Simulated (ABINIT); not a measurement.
An input for ABINIT 10.8.3 (CdCl2 (P-4m2)):

```
acell 3*1.0 Angstrom
rprim 
  4.077075690000 0.000000000000 0.000000000000
  0.000000000000 4.077075690000 0.000000000000
  0.000000000000 0.000000000000 5.346555530000
ntypat 2
znucl 48 17
natom 3
typat 1 2 2
xred 
  0.500000000000 0.500000000000 0.500000000000
  0.000000000000 0.500000000000 0.231148640000
  0.500000000000 0.000000000000 0.768851360000
pp_dirpath "pseudos"
pseudos "Cd.upf, Cl.upf"
ecut 47
ngkpt 2 2 2
nshiftk 1
shiftk 0 0 0
kptopt 1
chksymbreak 0
istwfk *1
occopt 1
irdwfk 1
optdriver 3
nband 60
ecuteps 1.6
inclvkb 2
awtr 1
symchi 1
gwcalctyp 1
nfreqre 0
nfreqim 8
gwrpacorr 1
indata_prefix "in"
outdata_prefix "out"
tmpdata_prefix "tmp"
```

```sh
OMP_NUM_THREADS=1 mpirun -n 4 abinit run.abi > log
```

Question: Estimate wall time and host memory on 4 MPI ranks of AMD EPYC 7571, shared host.

It took 26 s; on shared hardware allow 13 s to 51 s. Peak host memory was 0.94 GiB.

[Paths, hosts, dates, memory and timing lines, banners, echoed tables and standing remarks are left out of the program output.]

[Logs are printed without paths, hosts, clocks, repeated set-up lines and the standing remarks that a program may print on its own settings, such as how far it seeks lower states.]

[Runs of the session that timed out or met a known fault of the program may be left out.]

[Hosts, paths, dates, database ids (printed as entryN), source tags and the programs' standing remarks are cut or masked in the printed files.]

[G0W0 gaps are taken among the corrected bands and points alone; a level outside them can change the order at an edge.]

[Where the unnamed code stands beside ABINIT at settings called matched, ABINIT's density can come from a denser mesh and the files from another edition; pairs whose starting gaps differed by over 0.03 eV were left out, so agreement reads better than it is.]
